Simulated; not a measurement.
**Sr2Cu(PO4)2: the g tensor from first principles**

What g values does Sr2Cu(PO4)2 have, along which axes, and how far do they hang on the level of theory? The results are then compared with published measurements.

Main program and level: unnamed code; DFT, PBE+U, plane-wave PAW, PAW set soft_2, collinear spin, scalar-relativistic.

Report form: the programs' logs are mostly left out.

## Step 1: The starting structure

The structure is monoclinic, space group C2/m (No. 12). The conventional cell has a = 11.651 Å, b = 5.133 Å, c = 6.679 Å, α = 90.00°, β = 106.38°, γ = 90.00°. Nearest to Sr lie 9 O at 2.49 to 2.95 Å. Cu has 4 O at 1.96 Å nearest. Nearest to P lie 4 O at 1.53 to 1.58 Å. Nearest to O lie 1 P at 1.55 Å and 3 Sr at 2.74 to 2.95 Å. Nearest to O lie 1 P at 1.53 Å and 2 Sr at 2.49 to 2.56 Å. Nearest to O lie 1 P at 1.58 Å and 1 Cu at 1.96 Å and 2 Sr at 2.70 to 2.79 Å. Farther neighbours and most contacts between anions are not listed.

Structure file:

```cif
data_structure
_symmetry_space_group_name_H-M 'P 1'
_symmetry_Int_Tables_number 1
_cell_length_a 6.3660
_cell_length_b 6.3660
_cell_length_c 6.6795
_cell_angle_alpha 104.952
_cell_angle_beta 104.952
_cell_angle_gamma 47.550
_cell_volume 191.63
loop_
_atom_site_label
_atom_site_type_symbol
_atom_site_fract_x
_atom_site_fract_y
_atom_site_fract_z
_atom_site_occupancy
Sr1 Sr 0.82943 0.82943 0.78330 1
Sr2 Sr 0.17057 0.17057 0.21670 1
Cu3 Cu 0.50000 0.50000 0.50000 1
P4 P 0.14249 0.14249 0.71013 1
P5 P 0.85751 0.85751 0.28987 1
O6 O 0.27130 0.27130 0.85846 1
O7 O 0.95032 0.95032 0.16765 1
O8 O 0.04968 0.04968 0.83235 1
O9 O 0.72870 0.72870 0.14154 1
O10 O 0.37585 0.88560 0.56350 1
O11 O 0.11440 0.62415 0.43650 1
O12 O 0.62415 0.11440 0.43650 1
O13 O 0.88560 0.37585 0.56350 1
```

The structure is a relaxed one from the Materials Project, so its cell can be off by a few per cent.

The primitive cell that is run holds one Cu ion, whose images are parallel to it.

## Step 2: Ground state and spin-orbit pass

One collinear run gives the spin density, also at the nuclei; a second pass then couples the two spin channels by spin-orbit coupling for several directions of the moment, which gives orbital moments and direction energies. U = 5 eV on Cu is meant to offset the tendency of semilocal functionals to spread the spin.

input.yaml

```yaml
crystal:
  lattice:
    - [5.825732, -2.566447, 0.0]
    - [5.825732, 2.566447, 0.0]
    - [-1.8832, 0.0, 6.408491]
  atoms:
    - { symbol: Sr, position: [0.829432, 0.829432, 0.783301] }
    - { symbol: Sr, position: [0.170568, 0.170568, 0.216699] }
    - { symbol: Cu, position: [0.5, 0.5, 0.5], spin: 1.0 }
    - { symbol: P, position: [0.142493, 0.142493, 0.710128] }
    - { symbol: P, position: [0.857507, 0.857507, 0.289872] }
    - { symbol: O, position: [0.271297, 0.271297, 0.858457] }
    - { symbol: O, position: [0.950318, 0.950318, 0.167651] }
    - { symbol: O, position: [0.049682, 0.049682, 0.832349] }
    - { symbol: O, position: [0.728703, 0.728703, 0.141543] }
    - { symbol: O, position: [0.375852, 0.885596, 0.563504] }
    - { symbol: O, position: [0.114404, 0.624148, 0.436496] }
    - { symbol: O, position: [0.624148, 0.114404, 0.436496] }
    - { symbol: O, position: [0.885596, 0.375852, 0.563504] }
magnetization:
  spin_polarized: true
kpoints:
  mp_grid: { grid: [3, 3, 3] }
scf:
  lower_state_search: "off"
  occupations: { method: fermi_dirac, width: 0.01 }
hamiltonian:
  xc: pbe
  hubbard: [{ species: Cu, l: d, u_eff: 5 }]
output:
  efg:
    contact_densities: true
    quadrupole_moments_barn: { Sr: 0.305, Cu: -0.22, O: -0.02558 }
  forces: true
  eigenstates:
    nscf_kmesh: { grid: [3, 3, 3] }
    top_band: c90
    magnetocrystalline_anisotropy:
      directions: [[1, 0, 0], [0, 1, 0], [0, 0, 1], [1, 1, 0], [1, 0, 1], [0, 1, 1]]
# [... lines on directions and stored grids left out ...]
```

The run is started by

```
$ dft run input.yaml --threads 4 --pin off --max-ram 8192MiB --backend cpu --events-out ev --progress --plain --runs-dir out
```

The job ended after 61 s (4 threads of Arm Neoverse V1, shared host; peak memory 1.1 GiB; 3.9 min of CPU time).

The cell carries 1.00 μB, S = 1/2 on each ion. Cu (atom 3) has 4 O at 1.96 Å round it and 0.66 μB in its sphere.

The spin-orbit pass, by direction of the magnetisation (its table summed over the atoms):

```csv
direction,energy (meV),orbital moment (μB),on atom 3 (μB)
[1 0 0],0.0000,0.0448,0.0467
[0 1 0],-0.0957,0.0335,0.0361
[0 0 1],0.5481,0.1041,0.1106
[1 1 0],-0.0479,0.0392,0.0414
[1 0 1],0.0327,0.0499,0.0517
[0 1 1],0.2258,0.0688,0.0733
```

With g(n) = 2.0023 + L(n)/S, L and S summed over the cell's ions (S = 1/2), fitted to a symmetric tensor and averaged over the point group, the principal values are:

```
     g  axis x  axis y  axis z
2.0694    0.00    1.00    0.00
2.0742    0.94    0.00    0.34
2.2283   -0.34    0.00    0.94
```

For S = 1/2 there is no zero-field splitting, so the direction energies aren't used.

Isotropic hyperfine couplings from the spin density at the nuclei:

| atom | nucleus | atoms with this value | A_iso (MHz) |
| --- | --- | --- | --- |
| 3 | ⁶³Cu | 1 | -276.8 |
| 10 | ¹⁷O | 4 | -43.3 |
| 4 | ³¹P | 2 | 3.3 |
| 6 | ¹⁷O | 2 | -1.7 |
| 7 | ¹⁷O | 2 | 0.7 |
| 1 | ⁸⁷Sr | 2 | 0.6 |

The ion's own value rests on core polarisation and comes out too small in this program at this level.

## Step 3: The ladder

No level is known beforehand to be right for these quantities, so the functional, U, numerical settings, the datasets and the positions are varied. All functionals run on PAW datasets made for PBE.

Times are on 4 threads of Arm Neoverse V1, shared host.

```
                                 run   mesh     time  moment (μB)      g₁      g₂      g₃  A_iso ⁶³Cu (MHz)  A_iso ¹⁷O (MHz)
                       PBE+U Cu 5 eV  3×3×3     61 s         1.00  2.0694  2.0742  2.2283            -276.8            -43.3
                                 PBE  3×3×3     60 s         1.00  2.0597  2.0646  2.2028            -296.6            -44.5
                                 LDA  3×3×3     28 s         1.00  2.0628  2.0690  2.2264            -252.5            -43.3
                       PBE+U Cu 3 eV  3×3×3     62 s         1.00  2.0647  2.0696  2.2165            -283.4            -44.0
                     PBE+U Cu 7.5 eV  3×3×3     63 s         1.00  2.0782  2.0829  2.2494            -269.8            -41.7
    PBE+U Cu 5 eV, relaxed positions  3×3×3     60 s         1.00  2.0698  2.0746  2.2292            -276.6            -42.9
         PBE+U Cu 5 eV, coarser mesh  2×2×2     50 s         1.00  2.0695  2.0743  2.2288            -276.3            -42.6
           PBE+U Cu 5 eV, finer mesh  5×5×4  1.9 min         1.00  2.0694  2.0742  2.2284            -276.7            -43.4
PBE+U Cu 5 eV, 50 % more empty bands  3×3×3     66 s         1.00  2.0691  2.0739  2.2276            -276.8            -43.3
        PBE+U Cu 5 eV, cutoff 750 eV  3×3×3     87 s         1.00  2.0694  2.0742  2.2282            -276.0            -43.3
        PBE+U Cu 5 eV, cutoff 350 eV  3×3×3     54 s         1.00  2.0691  2.0740  2.2275            -276.2            -43.2
     PBE+U Cu 5 eV, smearing 0.05 eV  3×3×3     60 s         1.00  2.0694  2.0742  2.2283            -276.8            -43.3
                    PBEsol+U Cu 5 eV  3×3×3     62 s         1.00  2.0708  2.0761  2.2393            -280.7            -43.1
         PBE+U Cu 5 eV, JTH datasets  3×3×3  1.7 min         1.00  2.0706  2.0740  2.2304            -272.8            -43.4
                               HSE06  2×2×2     60 s         1.00       -       -       -            -430.5            -47.9
```

## Step 4: A run with a fault

One setting is now spoilt on purpose, to see whether the program objects and how far the results move.

input.yaml, as its differences from that of step 2:

```diff
@@ -28,3 +28,3 @@
   xc: pbe
-  hubbard: [{ species: Cu, l: d, u_eff: 5 }]
+  hubbard: [{ species: Cu, l: d, u_eff: 12 }]
 output:
@@ -39,2 +39 @@
       directions: [[1, 0, 0], [0, 1, 0], [0, 0, 1], [1, 1, 0], [1, 0, 1], [0, 1, 1]]
-# [... lines on directions and stored grids left out ...]
```

Wall time 64 s (4 threads); peak memory 0.97 GiB.

The run ends with a warning (gradients without spin orbit), and it is unsound (U far beyond the range for this shell): g averages 2.1812 against 2.1240 and A_iso on Cu (atom 3) is -254.5 MHz against -276.8. The fix: keep U in the range that such shells show, a few eV.

## Step 5: Against experiment

```csv
quantity,measured,calculated,run,agreement
mean of the principal g values,2.15 [1],2.124 (2.125 relaxed),PBE+U Cu 5 eV,82 % of the shift from 2.0023
```

[1] EPR powder spectra; “Study of one-dimensional nature of (Sr,Ba)2Cu(PO4)2 and BaCuP2O7 via 31P NMR” (2004; arxiv:cond-mat/0408530). In a concentrated magnet the measured line also shifts with demagnetisation and short-range order, most at low temperature and high field.

## Step 6: Results

```json
{"spin": "S = 1/2 on Cu (as for Cu²⁺ d⁹), 4 O at 1.96 Å", "g": "2.0694, 2.0742, 2.2283", "A_iso on Cu, atom 3": "-276.8 MHz (⁶³Cu), unsettled: -430.5 to -252.5 over the runs", "A_iso on O, atom 10": "-43.3 MHz (¹⁷O)", "A_iso on P, atom 4": "3.3 MHz (³¹P), unsettled: -1.0 to 4.5 over the runs", "A_iso on O, atom 6": "-1.7 MHz (¹⁷O)"}
```

As a paramagnet of local spins, Sr2Cu(PO4)2 has S = 1/2 on each ion and g = 2.0694, 2.0742, 2.2283 (PBE+U Cu 5 eV); the run puts the contact coupling on Cu at -277 MHz. Against experiment the mean of the principal g values is off by -0.026. The shift is positive: in a shell more than half full the orbital moment adds to the spin. One large and two small shifts mark a hole in the d(x²−y²) orbital of a flat or pyramidal site. The mean g shift is +0.107 at U = 0 eV, +0.115 at U = 3 eV, +0.122 at U = 5 eV and +0.135 at U = 7.5 eV. The changes tried in mesh, the number of bands, cutoff and smearing move g by 0.0008 at most. Over the levels the principal g values move by up to 0.0465. Other datasets (JTH, at their own cutoff of 1380 eV) move it by 0.0021. The hybrid run has a coarser mesh, so its couplings may mix the effects of exchange and sampling. Relaxing the positions moves the mean g by +0.0005. Orbital moments are counted in the atomic spheres alone, and such calculations usually give late ions like this one too small a g shift. The contact coupling of a d ion comes from core polarisation, which the runs underestimate, at times by more than half, by the functional and perhaps by the program's treatment of the core; the orbital part of the hyperfine coupling isn't included. The parallel pattern is a device, not a claim about the crystal's order. In it the couplings also hold the fields sent by neighbouring ions, which cancel in part in other patterns, so they aren't those of a dilute ion.

Not shown: 1 run that ended in an error and 1 run that was refused.

[Logs are printed without paths, hosts, clocks, repeated set-up lines and the standing remarks that a program may print on its own settings, such as how far it seeks lower states.]

[Hosts, paths, dates, database ids (printed as entryN), source tags and the programs' standing remarks are cut or masked in the printed files.]

[A later check with an all-electron program, on Mn²⁺ in one crystal, gave about the same coupling, so for Mn the shortfall against experiment is probably not the program's treatment of the core; other ions were not checked so.]
